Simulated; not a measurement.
# Angle-resolved view of the (111) face of CsCl-type BaZn (slab Ba6Zn5), part 4 of 4

How far below the vacuum do the levels of the (111) face of CsCl-type BaZn (slab Ba6Zn5) lie, and where along the normal do they sit?

DFT, PBEsol, plane-wave PAW, default files, scalar-relativistic (the session's first sound run).

So far, work function, upper face (eV): step 3 (relaxing the atoms, PBEsol) 2.28; step 4 (bands by layer, PBEsol) 2.28; step 5 (with spin–orbit coupling, PBEsol spin-orbit) 2.28; step 6 (with LDA) 2.44.

## Step 7: Other settings: magnetization = {"spin_polarized": true}

This step: DFT, PBEsol, plane-wave PAW, default files, scalar-relativistic; changed: magnetization = {"spin_polarized": true}.

Some settings are changed to see whether the read-outs move.

input.yaml reads:

```yaml
crystal:
  lattice:
    - [5.7678888797, 0.0, 0.0]
    - [2.8839444399, 4.995138296, 0.0]
    - [0.0, 0.0, 24.7736538737]
  atoms:
    - { symbol: Ba, position: [0.0, 0.0, 0.7302826512] }
    - { symbol: Zn, position: [0.3333333333, 0.3333333333, 0.6809050461] }
    - { symbol: Ba, position: [0.6666666667, 0.6666666667, 0.6340444746] }
    - { symbol: Zn, position: [0.0, 0.0, 0.595049797] }
    - { symbol: Ba, position: [0.3333333333, 0.3333333333, 0.547524899] }
    - { symbol: Zn, position: [0.6666666667, 0.6666666667, 0.5] }
    - { symbol: Ba, position: [0.0, 0.0, 0.452475101] }
    - { symbol: Zn, position: [0.3333333333, 0.3333333333, 0.404950203] }
    - { symbol: Ba, position: [0.6666666667, 0.6666666667, 0.3659555254] }
    - { symbol: Zn, position: [0.0, 0.0, 0.3190949539] }
    - { symbol: Ba, position: [0.3333333333, 0.3333333333, 0.2697173488] }
kpoints:
  mp_grid: { grid: [6, 6, 1] }
scf:
  occupations: { method: fermi_dirac, width: 0.05 }
  n_extra_bands: 22
hamiltonian:
  xc: pbesol
  pseudopotentials: { kind: paw }
output:
  forces: true
  write_potential: true
  volumetric_format: []
  dos:
    projected: true
    de: 0.05
    e_range: [-30, 12]
    method: { smearing: { sigma: 0.15, scheme: gaussian } }
magnetization:
  spin_polarized: true
```

On the command line:

```console
dft run input.yaml --threads 4 --pin off --max-ram 14336MiB --backend cpu --events-out ev --progress --plain --runs-dir out
```

Numbers of over 12 decimals in the logs are rounded to 6 here.

What it wrote:

```text
[...]
Crystal: 11 atoms, lattice volume = 713.764 Å³
Basis set: ecut = 420 eV, 14027 PW (Γ), exchange–correlation on 80×80×360 points (8 copies of the dense FFT grid, shifted against one another)
Bands: 82, of which v1, the nominal top of the filled ones, is band 60 counted from 1 (59 counted from 0)
Symmetry: 12 space group operations
[...]
k-points: 7 of 36
[...]
SCF iter   1: F=—  HF=-51583.451603 eV  |F-HF|=—  |Δ(HF+E_count)|=         —  Δρ=9.99e-3 (↑9.99e-3 ↓9.99e-3)  dr2=3.06e1  dr2_m=0.00e0  M=0.000 μB ∫|m|=0.000 μB  β_m=0.30  ethr=3.10e-3  ⟨swp⟩=13.7  Hψ=4244  notcnv=0  defer=11
[...]
spin=Collinear: LDOS preconditioning applied to the charge; magnetization (m = ρ↑ − ρ↓) channel mixes plain (no charge-response kernel on spin).
SCF iter   2: F=—  HF=-51581.358112 eV  |F-HF|=—  |Δ(HF+E_count)|=    2.09e0  Δρ=4.18e-3 (↑4.18e-3 ↓4.18e-3)  dr2=1.43e1  dr2_m=0.00e0  M=0.000 μB ∫|m|=0.000 μB  β_m=0.44  ethr=3.10e-3  ⟨swp⟩=3.0  Hψ=1090  notcnv=0  defer=55
[...]
SCF iter  16: F=-51580.179511 eV  HF=-51580.179511 eV  |F-HF|=1.45e-8  |Δ(HF+E_count)|=   8.12e-8  Δρ=6.50e-7 (↑6.50e-7 ↓6.50e-7)  dr2=1.34e-8  dr2_m=0.00e0  M=0.000 μB ∫|m|=0.000 μB  ethr=8.33e-11  ⟨swp⟩=7.4  Hψ=3485  notcnv=0
SCF 1 converged in 16 iterations: F = -51580.179511 eV  dr2 = 1.34e-8
[...]
SCF converged after 16 iterations
Magnetization: 0.0000 μB (60.0000 up, 60.0000 down)
Absolute magnetization: 0.0000 μB (∫|ρ↑−ρ↓|)
[...]
Per-site moments (μB) at R_I (Å): [(0.0, 1.381962), (0.0, 1.363029), (0.0, 1.369818), (0.0, 1.381962), (0.0, 1.363029), (0.0, 1.369818), (0.0, 1.363029), (0.0, 1.381962), (0.0, 1.369818), (0.0, 1.363029), (0.0, 1.381962)]
Free energy (F): -51580.179511 eV
[...]
Internal energy: -51580.085322 eV  (E = F + TS)
E sigma→0 (E₀):  -51580.132417 eV
Entropy (-TS):   -0.094190 eV (-8.563 meV/atom)
Fermi energy:    3.220061 eV
[...]
--- Forces (eV/Å), atoms counted from 1 ---
  atom   1  Ba    -0.00000000     0.00000000     0.01035116
  atom   2  Zn     0.00000000     0.00000000     0.00041552
  atom   3  Ba    -0.00000000     0.00000000    -0.01121627
  atom   4  Zn     0.00000000    -0.00000000     0.06226315
  atom   5  Ba    -0.00000000     0.00000000    -0.03227900
  atom   6  Zn    -0.00000000     0.00000000     0.00000000
  atom   7  Ba     0.00000000    -0.00000000     0.03227900
  atom   8  Zn     0.00000000     0.00000000    -0.06226315
  atom   9  Ba     0.00000000    -0.00000000     0.01121627
  atom  10  Zn    -0.00000000    -0.00000000    -0.00041552
  atom  11  Ba     0.00000000    -0.00000000    -0.01035116
  max |Σ_I F_I| component: 1.04e-17 eV/Å
--- Band table (eV; the first three rows and the last of 14) ---
  k-point 0 ↑: bands = [... 56 lower, 2.1690, 2.5593, 2.5593, 2.9899, 3.3766, 3.3766, 3.4765, 3.7999, ... 18 higher]
  k-point 1 ↑: bands = [... 56 lower, 2.3321, 2.5616, 2.7438, 2.8444, 3.3476, 3.5182, 3.5920, 3.7633, ... 18 higher]
  k-point 2 ↑: bands = [... 56 lower, 2.8266, 2.8339, 2.9167, 3.1086, 3.2274, 3.4281, 3.8029, 3.9537, ... 18 higher]
  k-point 6 ↓: bands = [... 56 lower, 2.3905, 2.4943, 3.0624, 3.0624, 3.6032, 3.7101, 3.7101, 3.8343, ... 18 higher]
```

The job ended after 24 s (4 threads of Arm Neoverse V1, shared host; peak memory 2 GiB; 93 s of CPU time).

Numbers from this step:

```yaml
free_energy: -51580.1795 eV
energy_at_zero_smearing: -51580.1324 eV
smearing_term_ts: 0.09419 eV
fermi_energy: 3.220 eV
work_function_upper_face: 2.282 eV
work_function_lower_face: 2.282 eV
```

The DOS has structure finer than the step of the table below, so its rows give means over 1 eV, whole bins alone (the curve runs from -30.0 to 2.33 eV). Peaks (eV: height): total -28.1: 26.9, -14.3: 42.3, -13.6: 34.5, -6.9: 157; Zn 3d -6.9: 157; Ba 5d* 0.6: 7.57, 2.2: 10.6; Zn 4s -3.6: 11.6; Ba 6s -4.4: 1.35, -3.9: 1.41, -1.3: 2.71, -0.8: 5.02.

* holds the states left over by the projection beside any projected weight of its own, shared among the starred shells. DOS against E, zero at the Fermi level; means over each step; 7 of 9 lines; values in states/eV/cell:

```
E (eV)   total    Zn 3d   Ba 5d*    Zn 4s    Ba 6s   Zn 4p*    Ba 5p
   -29    4.00   4.9e-4        0  0.00927   0.0310        0   8.7e-4
   -28    7.99  0.00214        0   0.0310    0.144        0  0.00128
   -27       0        0        0        0        0        0        0
   -26       0        0        0        0        0        0        0
   -25       0        0        0        0        0        0        0
   -24       0        0        0        0        0        0        0
   -23       0        0        0        0        0        0        0
   -22       0        0        0        0        0        0        0
   -21       0        0        0        0        0        0        0
   -20       0        0        0        0        0        0        0
   -19       0        0        0        0        0        0        0
   -18       0        0        0        0        0        0        0
   -17       0        0        0        0        0        0        0
   -16       0        0        0        0        0        0        0
   -15   0.534   3.5e-4        0  0.00343  0.00193        0    0.528
   -14    20.0   0.0212        0    0.167    0.111        0     19.7
   -13    15.5   0.0267        0   0.0409    0.109        0     15.3
   -12       0        0        0        0        0        0        0
   -11       0        0        0        0        0        0        0
   -10       0        0        0        0        0        0        0
    -9       0        0        0        0        0        0        0
    -8       0        0        0        0        0        0        0
    -7    49.9     49.8   0.0241   0.0190   0.0308   0.0201        0
    -6  0.0594   0.0592   2.3e-5   5.4e-5   6.1e-5   1.9e-5        0
    -5   0.695   5.6e-4  0.00195    0.307    0.363  0.00162        0
    -4    5.79   0.0164    0.101     4.22     1.15   0.0842        0
    -3    3.49  0.00845    0.129     3.00    0.172    0.108        0
    -2   0.210        0   0.0129   0.0234    0.162   0.0107        0
    -1    6.13  0.00811     1.46    0.331     3.07     1.22        0
     0    10.7   0.0126     4.14    0.507     2.57     3.45        0
     1    13.3   0.0108     6.71    0.164    0.842     5.59        0
```

Maxima picked by a test of local sharpness, so broad peaks and shoulders can be missing; peaks within 0.45 eV of a curve's cut are left out. Valence peaks, by row:

| photon energy (eV) | binding energy (eV) | height (% of the maximum within 13 eV) | main shell | its share (%) |
| --- | --- | --- | --- | --- |
| 21.2 | 6.9 | 100 | Zn 3d | 99.51 |
| 21.2 | 3.5 | 6.302 | Ba 5d* | 64.08 |
| 21.2 | 0.4 | 69.86 | Ba 5d* | 95.48 |
| 60 | 14.25 | 13.87 | Ba 5p | 97.8 |
| 60 | 6.95 | 100 | Zn 3d | 99.86 |
| 1487 | 28.45 | 10.74 | Ba 5s | 98.42 |
| 1487 | 13.65 | 46.7 | Ba 5p | 98.84 |
| 1487 | 6.9 | 100 | Zn 3d | 99.34 |
| 1487 | 3.55 | 7.602 | Zn 4s | 72.8 |
| 1487 | 0.4 | 6.699 | Ba 5d* | 56.32 |
| 5950 | 28.35 | 42.53 | Ba 5s | 99 |
| 5950 | 13.55 | 134.5 | Ba 5p | 99.41 |
| 5950 | 6.9 | 29.16 | Zn 3d | 93.47 |
| 5950 | 3.55 | 19.62 | Zn 4s | 87.21 |
| 5950 | 0.45 | 11.55 | Ba 6s | 43.84 |
| 9252 | 28.35 | 52.35 | Ba 5s | 99.17 |
| 9252 | 13.55 | 134 | Ba 5p | 99.35 |
| 9252 | 6.9 | 14.79 | Zn 3d | 86.85 |
| 9252 | 3.55 | 21 | Zn 4s | 88.06 |
| 9252 | 0.5 | 11.48 | Ba 6s | 55.13 |

Spectra as before, but with a recipe of its own (widths, and in some runs the light), which changes peak heights and what is resolved: Gaussian 0.6 eV, Lorentzian 0.05 eV plus 0.08 times the binding energy, linear light, analyser at 54.7°, emission 75° from the normal, Fermi edge at 20 K; some photon energies differ too.

The two runs compared:

```csv
quantity,this run,base run,difference
"work function, upper face (eV)",2.2817,2.2815,2.0e-4
"work function, lower face (eV)",2.2817,2.2815,2.0e-4
```

The work function move by 0.00 eV at most against the base run, and the converged energy is the same to the last digits.

## Step 8: Summary of results

* work function: 2.28 eV
* Zn 3d centre of the filled part above −10 eV, from the plotted curve, middle: -6.94 eV

**Reading.** The Fermi level of the (111) face of CsCl-type BaZn (slab Ba6Zn5) lies 2.28 eV below the vacuum. Only the strongest levels a point were stored, too few to count surface states. At 21.2 eV the valence spectrum has its highest listed peaks within 10.8 eV at 0.3 eV (Ba 5d*) and 6.9 eV (Zn 3d). At 1486.7 eV the valence spectrum has its highest listed peak within 13 eV at 6.9 eV (Zn 3d). The shell named is the one with most of the intensity, cross sections included, not always the one with most states there. In the main run, from 1486.7 eV towards hard X-rays the Ba 5s share grows by 17 points, as its cross section falls more slowly with photon energy than those of the shells it gains on. With spin-orbit coupling on, the work function stays within 0.02 eV. With LDA, the work function moves from 2.28 to 2.44 eV. The structure comes from a computed Materials Project entry, not from a measurement. Semilocal functionals put filled localised shells such as Zn 3d too near the top of the filled states. Small or evenly spaced maxima in the DOS and spectra can be ripples of the k-mesh or the slab's few quantum-well levels. The slab's own atoms span 11.4 Å, so bulk bands appear as a few quantum-well levels, and states of the two faces can mix.

[Logs are printed without paths, hosts, clocks, repeated set-up lines and the standing remarks that a program may print on its own settings, such as how far it seeks lower states.]

[Hosts, paths, dates, database ids (printed as entryN), source tags and the programs' standing remarks are cut or masked in the printed files.]

[Maps of the electrostatic potential energy from the program leave out the sawtooth potential of an applied field or a dipole correction, so their vacuum need not be flat; work functions include it.]
